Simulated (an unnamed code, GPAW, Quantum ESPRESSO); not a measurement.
# Angle-resolved view of monolayer MgWCl4O, part 6 of 7

Aim: the bands that angle-resolved photoemission would see on monolayer MgWCl4O, and the vacuum level. Spin–orbit coupling is left out of the bands unless a step names it.

unnamed code, Quantum ESPRESSO 7.5 and GPAW 26.7.0; DFT, LDA, plane-wave PAW, default files, scalar-relativistic (the session's first sound run).

So far, work function, upper face (eV): 5.04 in steps 3, 4 and 6.

## Step 8: Quantum ESPRESSO: bands

Level of this step: DFT, LDA, plane waves, ultrasoft GBRV pseudopotentials, scalar-relativistic (Quantum ESPRESSO).

The bands are solved at chosen points on the fixed potential, and their plane-wave coefficients give each state's share by layer.

bands.in reads:

```
&control
  calculation = 'bands'
  prefix = 'pes'
  outdir = './tmp'
  pseudo_dir = './pp'
  verbosity = 'high'
  tefield = .true.
  dipfield = .true.
/
&system
  ibrav = 0
  nat = 7
  ntyp = 4
  ecutwfc = 40.0
  ecutrho = 200.0
  occupations = 'smearing'
  nbnd = 41
  smearing = 'fd'
  degauss = 0.00147
  edir = 3
  emaxpos = 0.98
  eopreg = 0.04
  eamp = 0.0
/
&electrons
  conv_thr = 4.2e-08
  mixing_beta = 0.3
  electron_maxstep = 120
  mixing_mode = 'local-TF'
  diago_full_acc = .true.
/
ATOMIC_SPECIES
Cl 35.4500 cl_lda_v1.4.uspp.F.UPF
Mg 24.3050 mg_lda_v1.4.uspp.F.UPF
O 15.9990 o_lda_v1.2.uspp.F.UPF
W 183.8400 w_lda_v1.2.uspp.F.UPF
CELL_PARAMETERS angstrom
 3.945919977 0.000000000 0.000000000
 1.967121974 6.635268945 0.000000000
 0.000000000 0.000000000 19.031181503
ATOMIC_POSITIONS crystal
Cl 0.293348649 0.276074899 0.599358378
Cl 0.569987179 0.728096932 0.569401808
Mg 0.739175678 0.388276199 0.520808608
O 0.901918970 0.059530420 0.508251268
W 0.419419762 0.028678078 0.501370434
Cl 0.256398340 0.352202126 0.437099914
Cl 0.516540069 0.827121197 0.406215997
K_POINTS crystal
48
 0.50000000 0.00000000 0.00000000 1
 0.45833333 0.00000000 0.00000000 1
 0.41666667 0.00000000 0.00000000 1
 0.37500000 0.00000000 0.00000000 1
 0.33333333 0.00000000 0.00000000 1
 0.29166667 0.00000000 0.00000000 1
 ! [... 40 more points ...]
 0.43750000 -0.43750000 0.00000000 1
 0.46875000 -0.46875000 0.00000000 1
```

Launch:

```
$ OMP_NUM_THREADS=1 mpirun -n 4 pw.x -nk 4 -in bands.in > bands.out
```

What it wrote:

```text
[banner, memory and clock lines left out]
Program PWSCF v.7.5 starts

          URL

     Presently no symmetry can be used with electric field

     Atomic positions and unit cell read from directory:
     ./tmp/pes.save/

     G-vector sticks info

     bravais-lattice index     =            0
     lattice parameter (alat)  =       7.4567  a.u.
     unit-cell volume          =    3362.5531 (a.u.)^3
     number of atoms/cell      =            7
     number of atomic types    =            4
     number of electrons       =        58.00
     number of Kohn-Sham states=           41
     kinetic-energy cutoff     =      40.0000  Ry
     charge density cutoff     =     200.0000  Ry
     Exchange-correlation= SLA  PZ   NOGX NOGC
                           (   1   1   0   0   0   0   0)

     celldm(1)=   7.456708  celldm(2)=   0.000000  celldm(3)=   0.000000
     celldm(4)=   0.000000  celldm(5)=   0.000000  celldm(6)=   0.000000

     crystal axes: (cart. coord. in units of alat)
               a(1) = (   1.000000   0.000000   0.000000 )
               a(2) = (   0.498520   1.681552   0.000000 )
               a(3) = (   0.000000   0.000000   4.823002 )

     reciprocal axes: (cart. coord. in units 2 pi/alat)
               b(1) = (  1.000000 -0.296465  0.000000 )
               b(2) = (  0.000000  0.594689  0.000000 )
               b(3) = (  0.000000  0.000000  0.207340 )

     PseudoPot. # 1 for Cl read from file:
     ./pp/cl_lda_v1.4.uspp.F.UPF
     Pseudo is Ultrasoft + core correction, Zval =  7.0
     Generated by new atomic code, or converted to UPF format
     Using radial grid of  909 points,  6 beta functions with:
                l(1) =   0
                l(2) =   0
                l(3) =   1
                l(4) =   1
                l(5) =   2
                l(6) =   2
     Q(r) pseudized with  8 coefficients,  rinner =    1.300   1.300   1.300
                                                       1.300   1.300

     PseudoPot. # 2 for Mg read from file:
     ./pp/mg_lda_v1.4.uspp.F.UPF
     Pseudo is Ultrasoft, Zval = 10.0
     Generated by new atomic code, or converted to UPF format
     Using radial grid of  821 points,  7 beta functions with:
                l(1) =   0
                l(2) =   0
                l(3) =   0
                l(4) =   1
                l(5) =   1
                l(6) =   2
                l(7) =   2
     Q(r) pseudized with  8 coefficients,  rinner =    1.200   1.200   1.200
                                                       1.200   1.200

     PseudoPot. # 3 for O  read from file:
     ./pp/o_lda_v1.2.uspp.F.UPF
     Pseudo is Ultrasoft + core correction, Zval =  6.0
     Generated by new atomic code, or converted to UPF format
     Using radial grid of  737 points,  5 beta functions with:
                l(1) =   0
                l(2) =   0
                l(3) =   1
                l(4) =   1
                l(5) =   2
     Q(r) pseudized with  8 coefficients,  rinner =    0.900   0.900   0.900
                                                       0.900   0.900

     PseudoPot. # 4 for W  read from file:
     ./pp/w_lda_v1.2.uspp.F.UPF
     Pseudo is Ultrasoft + core correction, Zval = 14.0
     Generated by new atomic code, or converted to UPF format
     Using radial grid of  923 points,  8 beta functions with:
                l(1) =   0
                l(2) =   0
                l(3) =   0
                l(4) =   1
                l(5) =   1
                l(6) =   2
                l(7) =   2
                l(8) =   3
     Q(r) pseudized with  6 coefficients,  rinner =    1.350   1.350   1.350
                                                       1.350   1.350   1.350
                                                       1.350

     atomic species   valence    mass     pseudopotential
     Cl                7.00    35.45000     Cl( 1.00)
     Mg               10.00    24.30500     Mg( 1.00)
     O                 6.00    15.99900     O ( 1.00)
     W                14.00   183.84000     W ( 1.00)

     No symmetry found

                                    s                        frac. trans.

      isym =  1     identity

 cryst.   s( 1) = (     1          0          0      )
                  (     0          1          0      )
                  (     0          0          1      )

 cart.    s( 1) = (  1.0000000  0.0000000  0.0000000 )
                  (  0.0000000  1.0000000  0.0000000 )
                  (  0.0000000  0.0000000  1.0000000 )

   Cartesian axes

     site n.     atom                  positions (alat units)
         1        Cl     tau(   1) = (   0.4309776   0.4642343   2.8907069  )
         2        Cl     tau(   2) = (   0.9329584   1.2243327   2.7462263  )
         3        Mg     tau(   3) = (   0.9327393   0.6529066   2.5118612  )
         4        O      tau(   4) = (   0.9315961   0.1001035   2.4512971  )
         5        W      tau(   5) = (   0.4337164   0.0482237   2.4181108  )
         6        Cl     tau(   6) = (   0.4319783   0.5922461   2.1081339  )
         7        Cl     tau(   7) = (   0.9288769   1.3908472   1.9591807  )

   Crystallographic axes

     site n.     atom                  positions (cryst. coord.)
         1        Cl     tau(   1) = (  0.2933486  0.2760749  0.5993584  )
         2        Cl     tau(   2) = (  0.5699872  0.7280969  0.5694018  )
         3        Mg     tau(   3) = (  0.7391757  0.3882762  0.5208086  )
         4        O      tau(   4) = (  0.9019190  0.0595304  0.5082513  )
         5        W      tau(   5) = (  0.4194198  0.0286781  0.5013704  )
         6        Cl     tau(   6) = (  0.2563983  0.3522021  0.4370999  )
         7        Cl     tau(   7) = (  0.5165401  0.8271212  0.4062160  )

     number of k points=    48  Fermi-Dirac smearing, width (Ry)=  0.0015
                       cart. coord. in units 2pi/alat
        k(    1) = (   0.5000000  -0.1482323   0.0000000), wk =   0.0416667
        k(    2) = (   0.4583333  -0.1358796   0.0000000), wk =   0.0416667
        k(    3) = (   0.4166667  -0.1235269   0.0000000), wk =   0.0416667
        k(    4) = (   0.3750000  -0.1111742   0.0000000), wk =   0.0416667
        k(    5) = (   0.3333333  -0.0988215   0.0000000), wk =   0.0416667
        k(    6) = (   0.2916667  -0.0864688   0.0000000), wk =   0.0416667
        k(    7) = (   0.2500000  -0.0741161   0.0000000), wk =   0.0416667
        k(    8) = (   0.2083333  -0.0617634   0.0000000), wk =   0.0416667
        k(    9) = (   0.1666667  -0.0494108   0.0000000), wk =   0.0416667
        k(   10) = (   0.1250000  -0.0370581   0.0000000), wk =   0.0416667
        k(   11) = (   0.0833333  -0.0247054   0.0000000), wk =   0.0416667
[...]

     The potential is recalculated from file :
     ./tmp/pes.save/charge-density

     negative rho (up, down):  1.213E-01 0.000E+00

     Adding external electric field

     Computed dipole along edir(3) :
        Elec. dipole          0.0484 Ry au,          0.1230 Debye
        Ion. dipole           0.0486 Ry au,          0.1234 Debye
        Dipole                0.0405 Ry au,          0.1030 Debye
        Dipole field          0.0002 Ry au,

        Potential amp.       -0.0105 Ry
        Total length         34.5252 bohr

     Starting wfcs are   38 randomized atomic wfcs +    3 random wfcs

     Band Structure Calculation
     Davidson diagonalization with overlap

     Computing kpt #:     1  of    12 on this pool

     Computing kpt #:     2  of    12 on this pool

     Computing kpt #:     3  of    12 on this pool

     Computing kpt #:     4  of    12 on this pool

     Computing kpt #:     5  of    12 on this pool

     Computing kpt #:     6  of    12 on this pool

     Computing kpt #:     7  of    12 on this pool

     Computing kpt #:     8  of    12 on this pool

     Computing kpt #:     9  of    12 on this pool

     Computing kpt #:    10  of    12 on this pool

     Computing kpt #:    11  of    12 on this pool

     Computing kpt #:    12  of    12 on this pool

     ethr =  7.24E-11,  avg # of iterations = 62.0

     End of band structure calculation

          k = 0.5000-0.1482 0.0000 ( 14294 PWs)   bands (ev):

   -77.8967 -77.2795 -45.3425 -45.3349 -45.3096 -41.7891 -41.5342 -41.1824
   -20.6695 -18.4368 -17.9329 -17.7364 -17.4077 -10.3857  -9.0862  -8.3408
    -8.1679  -7.6335  -7.4538  -7.1707  -6.7890  -6.5105  -6.2404  -5.9404
    -5.4643  -5.3706  -5.2210  -4.8563  -1.7725  -0.5951  -0.0794   0.8549
     1.8996   2.2792   3.4014   3.6114   4.3466   4.6537   4.7343   4.9783
     5.3298

          k = 0.4583-0.1359 0.0000 ( 14310 PWs)   bands (ev):

   -77.8967 -77.2795 -45.3425 -45.3349 -45.3096 -41.7883 -41.5343 -41.1825
   -20.6904 -18.4385 -17.9345 -17.7364 -17.4094 -10.3500  -9.0607  -8.3234
    -8.1708  -7.6398  -7.4580  -7.1498  -6.7835  -6.5086  -6.2370  -5.9365
    -5.4642  -5.3674  -5.2091  -4.8573  -1.7768  -0.6322  -0.1186   0.8588
     1.9069   2.2740   3.3902   3.6377   4.3343   4.5569   4.6012   5.1249
     5.2730

          k = 0.4167-0.1235 0.0000 ( 14331 PWs)   bands (ev):

   -77.8967 -77.2795 -45.3425 -45.3348 -45.3096 -41.7858 -41.5344 -41.1826
   -20.7507 -18.4438 -17.9392 -17.7363 -17.4144 -10.2460  -8.9856  -8.2758
    -8.1739  -7.6571  -7.4656  -7.0957  -6.7662  -6.5034  -6.2254  -5.9234
    -5.4630  -5.3599  -5.1751  -4.8600  -1.7896  -0.7386  -0.2319   0.8691
     1.9227   2.2620   3.3527   3.7113   4.2082   4.4054   4.4809   4.9776
     5.2846

          k = 0.3750-0.1112 0.0000 ( 14366 PWs)   bands (ev):

   -77.8967 -77.2795 -45.3425 -45.3346 -45.3096 -41.7818 -41.5347 -41.1829
[...]
5.1890

          k = 0.3333-0.0988 0.0000 ( 14375 PWs)   bands (ev):

[...]
4.9944

          k = 0.2917-0.0865 0.0000 ( 14388 PWs)   bands (ev):

[...]
4.7924

          k = 0.2500-0.0741 0.0000 ( 14372 PWs)   bands (ev):

[...]
4.5981

          k = 0.2083-0.0618 0.0000 ( 14361 PWs)   bands (ev):

[...]
4.5462

          k = 0.1667-0.0494 0.0000 ( 14365 PWs)   bands (ev):

[...]
4.5557

          k = 0.1250-0.0371 0.0000 ( 14388 PWs)   bands (ev):

[...]
4.5876

          k = 0.0833-0.0247 0.0000 ( 14381 PWs)   bands (ev):

[...]
4.5944

          k = 0.0417-0.0124 0.0000 ( 14376 PWs)   bands (ev):

[...]
4.5451

          k = 0.0000 0.0000 0.0000 ( 14367 PWs)   bands (ev):

[...]
4.5253

          k = 0.0000 0.0372 0.0000 ( 14384 PWs)   bands (ev):

[...]
4.5189

          k = 0.0000 0.0743 0.0000 ( 14365 PWs)   bands (ev):

[...]
4.4929

          k = 0.0000 0.1115 0.0000 ( 14367 PWs)   bands (ev):

[...]
k = 0.0000 0.1487 0.0000 ( 14381 PWs)   bands (ev):

[...]
k = 0.0000 0.1858 0.0000 ( 14407 PWs)   bands (ev):

[...]
k = 0.0000 0.2230 0.0000 ( 14421 PWs)   bands (ev):

[...]
k = 0.0000 0.2602 0.0000 ( 14402 PWs)   bands (ev):

[...]
k = 0.0000 0.2973 0.0000 ( 14406 PWs)   bands (ev):

[...]
k = 0.5000 0.1491 0.0000 ( 14298 PWs)   bands (ev):

[...]
k = 0.4583 0.1367 0.0000 ( 14308 PWs)   bands (ev):

[...]
k = 0.4167 0.1243 0.0000 ( 14326 PWs)   bands (ev):

[...]
k = 0.3750 0.1118 0.0000 ( 14366 PWs)   bands (ev):

[...]
k = 0.3333 0.0994 0.0000 ( 14377 PWs)   bands (ev):

[...]
k = 0.2917 0.0870 0.0000 ( 14396 PWs)   bands (ev):

[...]
k = 0.2500 0.0746 0.0000 ( 14379 PWs)   bands (ev):

[...]
k = 0.2083 0.0621 0.0000 ( 14358 PWs)   bands (ev):

[...]
k = 0.1667 0.0497 0.0000 ( 14362 PWs)   bands (ev):

[...]
k = 0.1250 0.0373 0.0000 ( 14376 PWs)   bands (ev):

[...]
k = 0.0833 0.0249 0.0000 ( 14388 PWs)   bands (ev):

[...]
k = 0.0417 0.0124 0.0000 ( 14375 PWs)   bands (ev):

[...]
k = 0.0312-0.0278 0.0000 ( 14380 PWs)   bands (ev):

[...]
k = 0.0625-0.0557 0.0000 ( 14389 PWs)   bands (ev):

[...]
k = 0.0938-0.0835 0.0000 ( 14371 PWs)   bands (ev):

[...]
k = 0.1250-0.1114 0.0000 ( 14393 PWs)   bands (ev):

[...]
k = 0.2500-0.2228 0.0000 ( 14373 PWs)   bands (ev):

[...]
4.5605

          k = 0.2812-0.2506 0.0000 ( 14364 PWs)   bands (ev):

[...]
4.6147

          k = 0.3125-0.2785 0.0000 ( 14334 PWs)   bands (ev):

[...]
4.7148

          k = 0.3438-0.3063 0.0000 ( 14324 PWs)   bands (ev):

[...]
4.8422

          k = 0.3750-0.3342 0.0000 ( 14328 PWs)   bands (ev):

[...]
4.9925

          k = 0.4062-0.3620 0.0000 ( 14312 PWs)   bands (ev):

[...]
5.1721

          k = 0.4375-0.3899 0.0000 ( 14321 PWs)   bands (ev):

[...]
-8.1444  -7.6639  -7.4848  -7.0919  -6.7447  -6.4870  -6.2795  -6.0165
    -5.4220  -5.3386  -5.2145  -4.8629  -1.7646  -0.6747  -0.1588   0.8244
     1.9041   2.3348   3.3397   3.6319   4.3021   4.6188   4.6841   5.0293
     5.2724

          k = 0.4688-0.4177 0.0000 ( 14317 PWs)   bands (ev):

   -77.8967 -77.2795 -45.3425 -45.3349 -45.3096 -41.7887 -41.5343 -41.1825
   -20.6812 -18.4360 -17.9346 -17.7385 -17.4081 -10.3644  -9.0727  -8.3313
    -8.1595  -7.6435  -7.4661  -7.1469  -6.7782  -6.5066  -6.2463  -5.9640
    -5.4444  -5.3642  -5.2199  -4.8607  -1.7733  -0.6146  -0.1000   0.8507
     1.9029   2.2905   3.3813   3.6193   4.3348   4.6475   4.7231   4.9878
     5.3149

     XML data file, pseudopotentials, collected wavefunctions

```

A(k,E), total over k along the path and E. Zero: Fermi level.

Ten even steps from '_' (0.08 eV⁻¹) to '@' (5.93 eV⁻¹), each cell a mean:
```
==----====++++++++++**##**==----====++++++++++++==------====
______..--==--==========::____..::--==--======--::::::..____
------::..__::::::::....::------::__..::::..__..::::::------
......::----........::::::......--==::....::----::..........
::::::::::--======--::::::::::::::::--======--::..........::
____________......::::::..____________..................____
::::..__________________..::::________________________::::::
::::--..__________________::::::..________________::--::::::
____..----::......::::--::____::----........::--==--::..____
....::::--++++++++++====::....::::==++++++++++--::..........
____________________________________________________________
____________________________________________________________
____________________________________________________________
____________________________________________________________
++++++********++++++++**++++++++**++******++************++++
++++++**##%%@@@@@@@@%%####++++++**##@@@@@@@@%%**++======++++
++++++++++++**##########**++++++++++++**##****************++
++++++++====--::----====++++++++======--::========++**++++++
**++==++**++++**++++++++**++++==++**++++**++++****++====++**
====++++==--======++++======++++==----============++**++====
::::::::--==------::::::::::::--::--==------==--::::::::::::
::..__..::________________::..__::..__________..::..__....::
```
Columns: k along the path (Å⁻¹) from 0 to 3.20 (not evenly spaced); rows upwards: E (eV) from -7.7 to 5.45.

Peaks of A(k,E) at the labelled points: for each region the eleven nearest the zero at most, each over 6 % of that point's highest, and the highest may be left out; weight and spread sum the levels within three half widths or 0.3 eV, so near peaks share levels. Peaks of the spectral function, the first 40 of 220 rows:

| point | weight on | E (eV) | A (1/eV) | weight near the peak | rms spread of levels (eV) |
| --- | --- | --- | --- | --- | --- |
| (½,0) | total | -4.74 | 4.271 | 3 | 0.224 |
| (½,0) | total | -4.46 | 4.201 | 3 | 0.233 |
| (½,0) | total | -4.18 | 3.998 | 2 | 0.15 |
| (½,0) | total | -3.62 | 6.281 | 3 | 0.1 |
| (½,0) | total | -3.08 | 3.687 | 1 | 0 |
| (½,0) | total | 0 | 3.25 | 1 | 0 |
| (½,0) | total | 1.18 | 3.361 | 1 | 0 |
| (½,0) | total | 1.7 | 3.356 | 1 | 0 |
| (½,0) | total | 2.62 | 3.285 | 1 | 0 |
| (½,0) | total | 3.68 | 3.452 | 1 | 0 |
| (½,0) | total | 4.04 | 3.437 | 1 | 0 |
| (½,0) | top | -5.02 | 0.99 | 0.579 | 0.135 |
| (½,0) | top | -4.74 | 1.505 | 1.008 | 0.211 |
| (½,0) | top | -4.46 | 1.703 | 1.145 | 0.225 |
| (½,0) | top | -4.18 | 1.423 | 0.782 | 0.149 |
| (½,0) | top | -3.62 | 2.29 | 1.04 | 0.095 |
| (½,0) | top | -3.08 | 0.875 | 0.223 | 0 |
| (½,0) | top | 0 | 0.383 | 0.117 | 0 |
| (½,0) | top | 1.7 | 0.153 | 0.042 | 0 |
| (½,0) | top | 2.62 | 0.556 | 0.169 | 0 |
| (½,0) | top | 3.68 | 0.976 | 0.29 | 0 |
| (½,0) | top | 4.04 | 0.754 | 0.215 | 0 |
| (½,0) | middle | -4.74 | 0.734 | 0.493 | 0.216 |
| (½,0) | middle | -4.48 | 0.545 | 0.284 | 0.132 |
| (½,0) | middle | -4.16 | 0.605 | 0.148 | 0 |
| (½,0) | middle | -3.66 | 1.106 | 0.518 | 0.101 |
| (½,0) | middle | -3.08 | 0.45 | 0.113 | 0 |
| (½,0) | middle | 0 | 1.534 | 0.471 | 0 |
| (½,0) | middle | 1.18 | 2.676 | 0.808 | 0 |
| (½,0) | middle | 1.7 | 2.287 | 0.684 | 0 |
| (½,0) | middle | 2.62 | 1.518 | 0.46 | 0 |
| (½,0) | middle | 3.68 | 1.327 | 0.382 | 0 |
| (½,0) | middle | 4.04 | 1.392 | 0.407 | 0 |
| (½,0) | bottom | -4.46 | 0.838 | 0.675 | 0.243 |
| (½,0) | bottom | -4.16 | 1.035 | 0.268 | 0 |
| (½,0) | bottom | -3.6 | 1.717 | 0.854 | 0.099 |
| (½,0) | bottom | -3.46 | 1.704 | 0.854 | 0.099 |
| (½,0) | bottom | -3.08 | 1.444 | 0.407 | 0 |
| (½,0) | bottom | 0 | 0.45 | 0.138 | 0 |
| (½,0) | bottom | 1.18 | 0.217 | 0.064 | 0 |

Levels are drawn here with a half width of 0.1 eV, so heights of A(k,E) don't compare between steps with other widths.

(Part 6 of 7 ends here.)

[Logs are printed without paths, hosts, clocks, repeated set-up lines and the standing remarks that a program may print on its own settings, such as how far it seeks lower states.]

[Hosts, paths, dates, database ids (printed as entryN), source tags and the programs' standing remarks are cut or masked in the printed files.]

[Maps of the electrostatic potential energy from the unnamed code leave out the sawtooth potential of an applied field or a dipole correction, so their vacuum need not be flat; work functions include it.]
